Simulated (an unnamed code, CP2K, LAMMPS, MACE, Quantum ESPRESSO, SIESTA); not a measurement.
# Structure and levels of amorphous ZrO2 (84 atoms) across programs

What does relaxation change in amorphous ZrO2 (84 atoms), and how far do other programs agree with plane waves on the relaxed cell?

These are calculated values.

### 1. The cell

The cell holds 84 atoms (28 Zr and 56 O), with edges of 10.33, 10.33 and 10.33 Å. Recipe: 84 atoms (28 Zr, 56 O) placed at random at 5.2 g/cm³, melted at 5000 K for 10 ps at fixed volume with the Morse and Coulomb pair potential with partial charges (Pedone, Malavasi, Menziani, Cormack and Segre, J. Phys. Chem. B 110, 11780 (2006)). Quenched from 5000 K to 300 K at 50 K/ps and fixed volume, held 5 ps, then minimised at fixed cell. Then the atoms were relaxed with MACE MPA-0 medium in the fixed cell. Then the atoms were relaxed with CP2K double zeta, PBE.

### 2. The relaxation

CP2K double zeta (DZVP-MOLOPT-SR, GTH-PBE potentials, 480 Ry; k-points Γ) took 18 geometry steps and reached its thresholds. It started from the geometry that MACE MPA-0 medium had relaxed.

```tsv
	before	after
energy (meV/atom)	0	-4.1
Zr-O bonds under 2.82 Å	175 at 2.174 Å	174 at 2.169 Å
```

Atoms moved by 0.05 Å r.m.s. and 0.11 Å at most, with the common shift taken off.

### 3. Structure of the relaxed cell

Density 5.20 g/cm³, 13.12 Å³ an atom.

g(r), total and by pair (bins of 0.2 Å):

```tsv
r (Å)	total	O-O	O-Zr	Zr-Zr
1.90	0.16	0.00	0.37	0.00
2.10	3.35	0.00	7.54	0.00
2.30	0.95	0.00	2.13	0.00
2.50	0.39	0.70	0.18	0.00
2.70	1.06	2.16	0.23	0.00
2.90	1.33	2.79	0.20	0.00
3.10	0.99	1.98	0.17	0.33
3.30	0.95	1.13	0.49	2.06
3.50	1.03	0.86	0.77	2.75
3.70	0.81	0.51	0.75	2.29
3.90	0.85	0.55	0.82	2.13
4.10	1.13	1.02	1.17	1.48
4.30	0.99	0.71	1.31	0.73
4.50	0.88	0.55	1.31	0.44
4.70	0.97	0.76	1.33	0.41
4.90	1.16	1.01	1.50	0.38
5.10	1.29	1.41	1.30	0.82
```

Bonds by pair of elements; cutoffs follow the first minimum of g(r), held within bounds set by covalent radii, and pairs that aren't listed don't count as bonded:

```tsv
pair A-B	cutoff (Å)	bonds	mean length (Å)	spread (Å)	shortest (Å)	B about A	A about B
O-Zr	2.82	174	2.17	0.141	1.92	3.11	6.21
```

How many atoms have how many bonded neighbours:

```tsv
element	mean	2	3	4	5	6	7
O	3.11	3	44	9	0	0	0
Zr	6.21	0	0	0	2	18	8
```

Bond angles (no mean is given where the spread exceeds 20°):

```tsv
angle	count	mean (°)	spread (°)
O-Zr-O	458	-	-
Zr-O-Zr	189	115	17.2
```

Bond length by coordination (bonds to H left out):

```tsv
element	coordination	atoms	mean bond length (Å)
O	2	3	1.99
O	3	44	2.15
O	4	9	2.26
Zr	5	2	2.13
Zr	6	18	2.15
Zr	7	8	2.22
```

For some of the pairs, g(r) has its first main peak near 2.9 Å (O-O), 2.1 Å (O-Zr) and 3.4 Å (Zr-Zr). With the cutoffs above, 79 % of O atoms have 3 and 64 % of Zr atoms have 6 bonded neighbours. Bonds at O atoms with 2 neighbours average 1.99 Å, against 2.26 Å at those with 4.

### 4. The plane-wave reference

Quantum ESPRESSO 7.5: Kohn-Sham DFT, PBE, SSSP efficiency 1.3.0 pseudopotentials, plane waves. Its input for the relaxed cell:

```
&control
  calculation = 'scf'
  pseudo_dir = './pseudo'
  outdir = './tmp'
  disk_io = 'none'
  tprnfor = .true.
  tstress = .true.
/
&system
  ibrav = 0
  nat = 84
  ntyp = 2
  ecutwfc = 60
  ecutrho = 480
  nosym = .true.
  occupations = 'smearing'
  smearing = 'fd'
  degauss = 0.003675
/
&electrons
  conv_thr = 4.2e-07
  electron_maxstep = 100
  mixing_beta = 0.4
  mixing_mode = 'plain'
  diagonalization = 'david'
/
ATOMIC_SPECIES
Zr 91.224 Zr.upf
O 15.999 O.upf
CELL_PARAMETERS angstrom
10.32830 0.00000 0.00000
0.00000 10.32830 0.00000
0.00000 0.00000 10.32830
ATOMIC_POSITIONS crystal
Zr 0.72328 0.41046 0.58066
Zr 0.45122 0.57150 0.70835
Zr 0.34570 0.32490 0.54759
[... 79 atom lines left out ...]
O 0.22833 0.89517 0.32732
O 0.02052 0.72082 0.03958
K_POINTS gamma
```

Wall time 3.7 min (4 MPI ranks of Arm Neoverse V2, shared host); peak memory 3.8 GiB.

### 5. All levels at this geometry

CPU times are from a shared host and are rough.

```
                level                    basis or training data  k-points  own r.m.s. force (meV/Å)  difference from the reference (meV/Å)  pressure (GPa)  Kohn-Sham gap (eV)  CPU time  memory (GiB)
              QE, PBE   plane waves, SSSP efficiency, 60/480 Ry         Γ                        55                                      -           -3.72                3.59    15 min           3.8
CP2K triple zeta, PBE     TZV2P-UZH, GTH-PBE potentials, 600 Ry         Γ                        76                                     51           -1.62                3.65         -             -
      SIESTA DZP, PBE  DZP orbitals, shift 0.01 Ry, mesh 400 Ry         Γ                       158                                    148           -1.27                3.37         -             -
    MACE MPA-0 medium        trained on PBE(+U) plane-wave data         -                       155                                    143            0.80                   -         -             -
```

The gap is the spacing of the highest filled and lowest empty Kohn-Sham level on the mesh; a dash marks partly filled levels, a spacing under 0.15 eV or a method without such levels.

### 6. Findings

Relaxation in the fixed cell lowers the energy by 4 meV/atom at its own level and moves atoms by up to 0.11 Å. By the cutoffs of the final cell 0 bonds formed and 1 was lost, leaving 174. The reference finds an r.m.s. force of 55 meV/Å there and a pressure of -3.72 GPa, at a geometry that CP2K double zeta made.

Forces differ from the reference's by 51 meV/Å (CP2K triple zeta, PBE), 143 meV/Å (MACE MPA-0 medium) and 148 meV/Å (SIESTA DZP, PBE). CP2K double zeta is at its own minimum here, so the reference's force is itself a measure of how the two differ. Pressures lie +4.5 GPa (MACE MPA-0 medium), +2.1 GPa (CP2K triple zeta, PBE) and +2.4 GPa (SIESTA DZP, PBE) from the reference's. The highest filled and lowest empty levels lie 3.59 eV apart in the reference, against 3.65 eV in CP2K triple zeta, PBE and 3.37 eV in SIESTA DZP, PBE. With the cutoffs above, 79 % of O atoms have 3 and 64 % of Zr atoms have 6 bonded neighbours.

**Limits.** The density was set by the recipe and held. One sample of a disordered cell; defect or tail levels can set the gap. Gaps are read on the mesh, which holds the band edges only if they fold onto it, and semilocal functionals tend to put them under measured ones. The quench rate of 50 K/ps is many orders above laboratory rates, so the cell is likely richer in defects and strain than a real sample. The reference samples only Γ, in a cell whose shortest periodic width is 10 Å. The plane-wave runs aren't exact: their cutoffs and mesh weren't converged further here. SIESTA's automatically made basis is far from complete, and its potentials were converted by us (checked for H, C, O, Si, Ge and Ca alone). Where levels are smeared, the DFT runs use Fermi–Dirac occupations at 580 K (0.05 eV), and energies are free energies.

[Logs are printed without paths, hosts, clocks, repeated set-up lines and the standing remarks that a program may print on its own settings, such as how far it seeks lower states.]

[Hosts, paths, dates, database ids (printed as entryN), source tags and the programs' standing remarks are cut or masked in the printed files.]
